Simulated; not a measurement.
# AlPO4 (P3_121): the host for defect calculations, part 3 of 3

Aim: the runs on the perfect crystal AlPO4 (P3_121) that a defect calculation needs first.

Plane-wave PAW DFT, LDA; relaxation of the host's cell and atoms (the session's first sound run).

So far: The starting structure; Host cell relaxation; Primitive cell on a dense mesh; Self-consistent run; Defect free supercell relaxed from its symmetric sites.

## 6. Defect free supercell relaxed from displaced atoms

This step: plane-wave PAW DFT, LDA; relaxation of the defect-free supercell from random displacements, a test of the host's stability.

Input file pristine.rattled/input.yaml:

```yaml
crystal:
  lattice:
    - [9.7710132992, 5.71e-08, 0.0]
    - [-4.885506699, 8.4619457092, 0.0]
    - [0.0, 0.0, 10.8476366145]
  atoms:
    - { symbol: Al, position: [0.2307286312, 0.0, 0.3333333333] }
    - { symbol: Al, position: [0.0, 0.2307286312, 0.6666666667] }
    - { symbol: Al, position: [0.2692713688, 0.2692713688, 0.0] }
    - { symbol: P, position: [0.230281473, 0.0, 0.8333333333] }
    - { symbol: P, position: [0.0, 0.230281473, 0.1666666667] }
    - { symbol: P, position: [0.269718527, 0.269718527, 0.5] }
    - { symbol: O, position: [0.1331602813, 0.2054778404, 0.1197085146] }
    - { symbol: O, position: [0.2945221596, 0.4276824408, 0.4530418479] }
    - { symbol: O, position: [0.0723175592, 0.3668397188, 0.7863751813] }
    - { symbol: O, position: [0.4276824408, 0.2945221596, 0.5469581521] }
    - { symbol: O, position: [0.3668397188, 0.0723175592, 0.2136248187] }
    - { symbol: O, position: [0.2054778404, 0.1331602813, 0.8802914854] }
    - { symbol: O, position: [0.207496055, 0.15052656, 0.3942738334] }
    - { symbol: O, position: [0.34947344, 0.056969495, 0.7276071667] }
    - { symbol: O, position: [0.443030505, 0.292503945, 0.0609405] }
    - { symbol: O, position: [0.056969495, 0.34947344, 0.2723928333] }
    - { symbol: O, position: [0.292503945, 0.443030505, 0.9390595] }
    - { symbol: O, position: [0.15052656, 0.207496055, 0.6057261666] }
    - { symbol: Al, position: [0.2307286312, 0.5, 0.3333333333] }
    - { symbol: Al, position: [0.0, 0.7307286312, 0.6666666667] }
    - { symbol: Al, position: [0.2692713688, 0.7692713688, 0.0] }
    - { symbol: P, position: [0.230281473, 0.5, 0.8333333333] }
    - { symbol: P, position: [0.0, 0.730281473, 0.1666666667] }
    - { symbol: P, position: [0.269718527, 0.769718527, 0.5] }
    - { symbol: O, position: [0.1331602813, 0.7054778404, 0.1197085146] }
    - { symbol: O, position: [0.2945221596, 0.9276824408, 0.4530418479] }
    - { symbol: O, position: [0.0723175592, 0.8668397188, 0.7863751813] }
    - { symbol: O, position: [0.4276824408, 0.7945221596, 0.5469581521] }
    - { symbol: O, position: [0.3668397188, 0.5723175592, 0.2136248187] }
    - { symbol: O, position: [0.2054778404, 0.6331602812, 0.8802914854] }
    - { symbol: O, position: [0.207496055, 0.65052656, 0.3942738334] }
    - { symbol: O, position: [0.34947344, 0.556969495, 0.7276071667] }
    - { symbol: O, position: [0.443030505, 0.792503945, 0.0609405] }
    - { symbol: O, position: [0.056969495, 0.84947344, 0.2723928333] }
    - { symbol: O, position: [0.292503945, 0.943030505, 0.9390595] }
    - { symbol: O, position: [0.15052656, 0.707496055, 0.6057261666] }
    - { symbol: Al, position: [0.7307286312, 0.0, 0.3333333333] }
    - { symbol: Al, position: [0.5, 0.2307286312, 0.6666666667] }
    - { symbol: Al, position: [0.7692713688, 0.2692713688, 0.0] }
    - { symbol: P, position: [0.730281473, 0.0, 0.8333333333] }
    - { symbol: P, position: [0.5, 0.230281473, 0.1666666667] }
    - { symbol: P, position: [0.769718527, 0.269718527, 0.5] }
    - { symbol: O, position: [0.6331602812, 0.2054778404, 0.1197085146] }
    - { symbol: O, position: [0.7945221596, 0.4276824408, 0.4530418479] }
    - { symbol: O, position: [0.5723175592, 0.3668397188, 0.7863751813] }
    - { symbol: O, position: [0.9276824408, 0.2945221596, 0.5469581521] }
    - { symbol: O, position: [0.8668397188, 0.0723175592, 0.2136248187] }
    - { symbol: O, position: [0.7054778404, 0.1331602813, 0.8802914854] }
    - { symbol: O, position: [0.707496055, 0.15052656, 0.3942738334] }
    - { symbol: O, position: [0.84947344, 0.056969495, 0.7276071667] }
    - { symbol: O, position: [0.943030505, 0.292503945, 0.0609405] }
    - { symbol: O, position: [0.556969495, 0.34947344, 0.2723928333] }
    - { symbol: O, position: [0.792503945, 0.443030505, 0.9390595] }
    - { symbol: O, position: [0.65052656, 0.207496055, 0.6057261666] }
    - { symbol: Al, position: [0.7307286312, 0.5, 0.3333333333] }
    - { symbol: Al, position: [0.5, 0.7307286312, 0.6666666667] }
    - { symbol: Al, position: [0.7692713688, 0.7692713688, 0.0] }
    - { symbol: P, position: [0.730281473, 0.5, 0.8333333333] }
    - { symbol: P, position: [0.5, 0.730281473, 0.1666666667] }
    - { symbol: P, position: [0.769718527, 0.769718527, 0.5] }
    - { symbol: O, position: [0.6331602812, 0.7054778404, 0.1197085146] }
    - { symbol: O, position: [0.7945221596, 0.9276824408, 0.4530418479] }
    - { symbol: O, position: [0.5723175592, 0.8668397188, 0.7863751813] }
    - { symbol: O, position: [0.9276824408, 0.7945221596, 0.5469581521] }
    - { symbol: O, position: [0.8668397188, 0.5723175592, 0.2136248187] }
    - { symbol: O, position: [0.7054778404, 0.6331602812, 0.8802914854] }
    - { symbol: O, position: [0.707496055, 0.65052656, 0.3942738334] }
    - { symbol: O, position: [0.84947344, 0.556969495, 0.7276071667] }
    - { symbol: O, position: [0.943030505, 0.792503945, 0.0609405] }
    - { symbol: O, position: [0.556969495, 0.84947344, 0.2723928333] }
    - { symbol: O, position: [0.792503945, 0.943030505, 0.9390595] }
    - { symbol: O, position: [0.65052656, 0.707496055, 0.6057261666] }
basis:
  ecutwfc: 420
  xc_grid: 2
hamiltonian:
  xc: lda
kpoints:
  mp_grid: { grid: [1, 1, 1] }
scf:
  occupations: { method: fermi_dirac, width: 0.01 }
  max_iter: 80
output:
  forces: true
relax:
  f_tol: 0.01
  max_steps: 120
  random_displacement: { amplitude: 0.08, seed: 57 }
checkpoint:
  write: "../pristine.rattled.run"
  compress: false
  write_wavefunctions: false
  write_every: 100000
```

Command:

```console
dft run input.yaml --threads 4 --pin off --max-ram 7536MiB --backend cpu --events-out ev --progress --plain --runs-dir out
```

Numbers of over 12 decimals in the logs are rounded to 6 here.

The program printed:

```text
[...]
Crystal: 72 atoms, lattice volume = 896.902 Å³
Basis set: ecut = 420 eV, 17605 PW (Γ), exchange–correlation on 144×144×150 points (8 copies of the dense FFT grid, shifted against one another)
Bands: 264, of which v1, the nominal top of the filled ones, is band 192 counted from 1 (191 counted from 0)
Symmetry: 1 space group operations
k-points: 1
[...]
SCF iter   1: F=—  HF=-41584.305111 eV  |F-HF|=—  |Δ(HF+E_count)|=         —  Δρ=1.32e-2  dr2=1.43e0  ethr=1.77e-3  ⟨swp⟩=7.0  Hψ=1387  notcnv=0  defer=54
[...]
SCF iter   8: F=-41583.872106 eV  HF=-41583.872106 eV  |F-HF|=2.63e-8  |Δ(HF+E_count)|=   7.85e-7  Δρ=5.55e-6  dr2=1.90e-7  ethr=6.51e-10  ⟨swp⟩=5.0  Hψ=792  notcnv=0
SCF 1 converged in 8 iterations: F = -41583.872106 eV  dr2 = 1.90e-7
[...]
relax step   1: F+E_penalty+E_count = -41583.87210617 eV  Δ(F+E_penalty+E_count) = +0.000e0 eV  max|allowed force component| = 7.940e0 eV/Å  Δτ_max = 0.0000 Å  (8 SCF iters, dr2 threshold 2.50e-6 eV, accepted)
[...]
relax step   2: F+E_penalty+E_count = -41588.25680295 eV  Δ(F+E_penalty+E_count) = -4.385e0 eV  max|allowed force component| = 5.380e0 eV/Å  Δτ_max = 0.0597 Å  (6 SCF iters, dr2 threshold 1.00e-4 eV, accepted)
relax step   3: F+E_penalty+E_count = -41591.45618059 eV  Δ(F+E_penalty+E_count) = -3.199e0 eV  max|allowed force component| = 1.986e-1 eV/Å  Δτ_max = 0.0861 Å  (7 SCF iters, dr2 threshold 1.00e-4 eV, accepted)
relax step   4: F+E_penalty+E_count = -41591.47599674 eV  Δ(F+E_penalty+E_count) = -1.982e-2 eV  max|allowed force component| = 6.325e-3 eV/Å  Δτ_max = 0.0400 Å  (6 SCF iters, dr2 threshold 2.46e-6 eV, accepted)
[...]
SCF iter   4: F=-41591.475998 eV  HF=-41591.475998 eV  |F-HF|=4.70e-9  |Δ(HF+E_count)|=   2.21e-8  Δρ=9.85e-7  dr2=7.20e-9  ethr=2.60e-11  ⟨swp⟩=5.0  Hψ=749  notcnv=0
SCF 5 converged in 4 iterations: F = -41591.475998 eV  dr2 = 7.20e-9
relax step   5: F+E_penalty+E_count = -41591.47599751 eV  Δ(F+E_penalty+E_count) = -7.703e-7 eV  max|allowed force component| = 6.500e-3 eV/Å  Δτ_max = 0.0000 Å  (4 SCF iters, accepted)
SCF converged after 4 iterations
Free energy (F): -41591.475998 eV
[...]
Internal energy: -41591.475998 eV  (E = F + TS)
E sigma→0 (E₀):  -41591.475998 eV
Fermi energy:    5.121726 eV
[...]
--- Forces (eV/Å), atoms counted from 1 ---
  atom   1  Al     0.00037319    -0.00031745    -0.00327569
  atom   2  Al     0.00063323    -0.00130059    -0.00514135
  atom   3  Al     0.00133899    -0.00457843     0.00093733
  atom   4  P      0.00035544     0.00017965     0.00177908
  atom   5  P      0.00140419    -0.00097837    -0.00231128
  atom   6  P      0.00020775    -0.00119345     0.00326896
  atom   7  O      0.00182148     0.00201093    -0.00057232
  atom   8  O     -0.00000457     0.00147809    -0.00036205
  atom   9  O     -0.00331013     0.00228836    -0.00139497
  atom  10  O     -0.00232156     0.00149510    -0.00085856
  atom  11  O     -0.00171268    -0.00006788     0.00346787
  atom  12  O     -0.00092083    -0.00142082     0.00485163
  atom  13  O      0.00105264    -0.00020230     0.00036870
  atom  14  O     -0.00026300    -0.00116962    -0.00151263
  atom  15  O     -0.00172185     0.00272493     0.00437381
  atom  16  O      0.00020640     0.00296389     0.00012739
  atom  17  O      0.00198417    -0.00120079    -0.00413263
  atom  18  O     -0.00206121     0.00052256    -0.00150046
  atom  19  Al     0.00151210    -0.00006338     0.00203518
  atom  20  Al    -0.00048012    -0.00187000    -0.00080587
  atom  21  Al    -0.00038952    -0.00233514    -0.00140989
  atom  22  P     -0.00367652    -0.00193531    -0.00291049
  atom  23  P     -0.00342980     0.00117802    -0.00062565
  atom  24  P     -0.00010618    -0.00128431     0.00128887
  atom  25  O      0.00058249     0.00179422     0.00186387
  atom  26  O     -0.00004277     0.00106974    -0.00045385
  atom  27  O      0.00226048    -0.00091834     0.00183329
  atom  28  O      0.00183158     0.00117231    -0.00170477
  atom  29  O     -0.00165907     0.00010304     0.00487598
  atom  30  O     -0.00185435     0.00143501     0.00127781
  atom  31  O     -0.00227582    -0.00146290     0.00213189
  atom  32  O      0.00129891     0.00312670     0.00036738
  atom  33  O      0.00006751     0.00125979     0.00287532
  atom  34  O     -0.00042355     0.00399061    -0.00040264
  atom  35  O      0.00519212    -0.00247047     0.00134264
  atom  36  O      0.00006565    -0.00056646    -0.00201554
  atom  37  Al     0.00265807    -0.00289199     0.00097823
  atom  38  Al    -0.00136111    -0.00073231     0.00183553
  atom  39  Al     0.00290265     0.00319984    -0.00050594
  atom  40  P     -0.00052261    -0.00129947    -0.00415544
[...]
atom  61  O      0.00333432    -0.00106973     0.00298869
  atom  62  O     -0.00079304     0.00451323    -0.00127757
  atom  63  O     -0.00427608     0.00150663    -0.00219528
  atom  64  O      0.00075221     0.00197197     0.00004206
  atom  65  O      0.00009774    -0.00127500     0.00211335
  atom  66  O     -0.00040194    -0.00081708    -0.00063386
  atom  67  O      0.00209032     0.00018420    -0.00035696
  atom  68  O     -0.00161076     0.00062719     0.00138079
  atom  69  O     -0.00033119     0.00158911     0.00140653
  atom  70  O     -0.00061953     0.00218209    -0.00252786
  atom  71  O     -0.00093338    -0.00339528    -0.00307278
  atom  72  O     -0.00104377    -0.00065119    -0.00060995
  max |Σ_I F_I| component: 1.20e-5 eV/Å
--- Relaxed structure (5 steps of the walk, 5 accepted, 0 SCFs on fresh bases) ---
  F+E_penalty+E_count = -41591.47599751 eV   max|allowed force component| = 6.500e-3 eV/Å
  atoms:
    - { symbol: Al, position: [0.230173, -0.000979, 0.334175] }
    - { symbol: Al, position: [0.000181, 0.230662, 0.667551] }
    - { symbol: Al, position: [0.268845, 0.269108, 0.000779] }
    - { symbol: P, position: [0.229971, 0.000226, 0.833804] }
    - { symbol: P, position: [-0.000666, 0.230075, 0.167258] }
    - { symbol: P, position: [0.269350, 0.269020, 0.500386] }
    - { symbol: O, position: [0.132149, 0.204958, 0.119984] }
    - { symbol: O, position: [0.294426, 0.426876, 0.453012] }
    - { symbol: O, position: [0.072556, 0.366546, 0.787311] }
    - { symbol: O, position: [0.427314, 0.293818, 0.547298] }
    - { symbol: O, position: [0.366194, 0.071371, 0.214468] }
    - { symbol: O, position: [0.205344, 0.133474, 0.880781] }
    - { symbol: O, position: [0.206591, 0.149362, 0.394991] }
    - { symbol: O, position: [0.349882, 0.057168, 0.728603] }
    - { symbol: O, position: [0.442258, 0.291783, 0.061902] }
    - { symbol: O, position: [0.056596, 0.349359, 0.272917] }
    - { symbol: O, position: [0.292645, 0.443268, 0.940261] }
    - { symbol: O, position: [0.150434, 0.207267, 0.606307] }
    - { symbol: Al, position: [0.230482, 0.499640, 0.333814] }
    - { symbol: Al, position: [-0.000273, 0.730586, 0.667251] }
    - { symbol: Al, position: [0.268631, 0.769099, 0.000553] }
    - { symbol: P, position: [0.230415, 0.499840, 0.834273] }
    - { symbol: P, position: [-0.000662, 0.729475, 0.167340] }
    - { symbol: P, position: [0.269512, 0.769202, 0.500977] }
    - { symbol: O, position: [0.132101, 0.704390, 0.119908] }
    - { symbol: O, position: [0.294437, 0.927092, 0.453755] }
    - { symbol: O, position: [0.072106, 0.867694, 0.786188] }
    - { symbol: O, position: [0.427360, 0.794189, 0.548317] }
    - { symbol: O, position: [0.366474, 0.572361, 0.214110] }
    - { symbol: O, position: [0.205459, 0.633008, 0.880912] }
    - { symbol: O, position: [0.207431, 0.649961, 0.395299] }
    - { symbol: O, position: [0.349632, 0.556448, 0.728582] }
    - { symbol: O, position: [0.442494, 0.793009, 0.061731] }
    - { symbol: O, position: [0.056529, 0.848331, 0.273291] }
    - { symbol: O, position: [0.291291, 0.942638, 0.939726] }
    - { symbol: O, position: [0.150102, 0.706989, 0.606549] }
    - { symbol: Al, position: [0.730283, -0.000383, 0.334102] }
    - { symbol: Al, position: [0.499919, 0.230869, 0.667271] }
    - { symbol: Al, position: [0.768405, 0.268710, 0.000599] }
    - { symbol: P, position: [0.730469, -8.131930558209808e-5, 0.834018] }
    - { symbol: P, position: [0.499260, 0.229287, 0.167411] }
    - { symbol: P, position: [0.769795, 0.269590, 0.501000] }
    - { symbol: O, position: [0.632050, 0.204187, 0.120067] }
    - { symbol: O, position: [0.794727, 0.427384, 0.453561] }
    - { symbol: O, position: [0.571924, 0.367751, 0.786383] }
    - { symbol: O, position: [0.927760, 0.294645, 0.548108] }
    - { symbol: O, position: [0.866379, 0.072199, 0.214482] }
    - { symbol: O, position: [0.705135, 0.132778, 0.880848] }
    - { symbol: O, position: [0.707344, 0.150016, 0.395548] }
    - { symbol: O, position: [0.849466, 0.056823, 0.728165] }
    - { symbol: O, position: [0.942243, 0.292419, 0.061707] }
    - { symbol: O, position: [0.556550, 0.348387, 0.273197] }
    - { symbol: O, position: [0.791097, 0.442314, 0.939878] }
    - { symbol: O, position: [0.650659, 0.207748, 0.606755] }
    - { symbol: Al, position: [0.730258, 0.499114, 0.333998] }
    - { symbol: Al, position: [0.499991, 0.730252, 0.667638] }
    - { symbol: Al, position: [0.769093, 0.769504, 0.000757] }
    - { symbol: P, position: [0.729854, 0.500113, 0.834047] }
    - { symbol: P, position: [0.499444, 0.730461, 0.167233] }
    - { symbol: P, position: [0.769080, 0.768764, 0.500441] }
    - { symbol: O, position: [0.632473, 0.705708, 0.119964] }
    - { symbol: O, position: [0.794044, 0.926654, 0.453273] }
    - { symbol: O, position: [0.572671, 0.866365, 0.787236] }
    - { symbol: O, position: [0.927043, 0.793594, 0.547370] }
    - { symbol: O, position: [0.866154, 0.571517, 0.214223] }
    - { symbol: O, position: [0.705338, 0.633372, 0.881144] }
    - { symbol: O, position: [0.706490, 0.649316, 0.394898] }
    - { symbol: O, position: [0.849740, 0.557043, 0.728816] }
    - { symbol: O, position: [0.942506, 0.792282, 0.061940] }
    - { symbol: O, position: [0.556379, 0.849404, 0.273132] }
    - { symbol: O, position: [0.793229, 0.943609, 0.939829] }
    - { symbol: O, position: [0.650096, 0.706728, 0.606302] }
```

Wall time 36 s (4 threads of Arm Neoverse N1, shared host); peak memory 0.96 GiB.

The steps of the relaxation:

```tsv
step	energy less that of the first step (eV)	largest force component (eV/Å)
1	0.0000	7.9404
2	-4.3847	5.3795
3	-7.5841	0.1986
4	-7.6039	0.0063
5	-7.6039	0.0065
```

The atoms that moved most (Å, from the sites as typed, ahead of the random displacement, the mean shift of all atoms taken out):

```tsv
atom	dx	dy	dz	length
O27	-0.005	0.010	-0.010	0.015
O45	-0.007	0.011	-0.007	0.014
O8	0.005	-0.004	-0.008	0.010
O71	0.006	0.008	0.001	0.010
O33	-0.006	0.007	0.001	0.009
O43	-0.003	-0.008	-0.004	0.009
O53	-0.009	-0.003	0.001	0.009
O61	-0.006	0.005	-0.005	0.009
```

The relaxation ends 106 meV an atom lower than the displaced start, with a largest force component of 0.0065 eV/Å.

## 7. What came out

* primitive cell vectors, lengths: 4.886, 4.886, 10.848 Å
* supercell relaxed in its symmetry less the displaced and relaxed one: 0.000 eV
* energy an atom at the zone centre alone less that on the dense mesh: 0.001 eV

Step 2: The cell shrank by 3.2 % in volume. Step 2: First to last step the energy falls by 0.029 eV, across changes of basis; the largest move, 0.06 Å, is that of O8 and 5 other atoms alike. Step 6: The energy fell by 7.604 eV from the randomly displaced start; against the sites as typed, O27 ends farthest off, by 0.01 Å, once the mean shift is taken out. The displaced cell ends within 0.01 eV of the symmetric one relaxed in its symmetry, so no lower structure shows in this supercell. All at zero temperature.

[Logs are printed without paths, hosts, clocks, repeated set-up lines and the standing remarks that a program may print on its own settings, such as how far it seeks lower states.]

[Hosts, paths, dates, database ids (printed as entryN), source tags and the programs' standing remarks are cut or masked in the printed files.]

[Runs of the host that timed out are not shown.]

[For some hosts the program warned that the k-mesh of the response run may be too coarse for force constants and the static dielectric constant; such warnings are not always shown.]
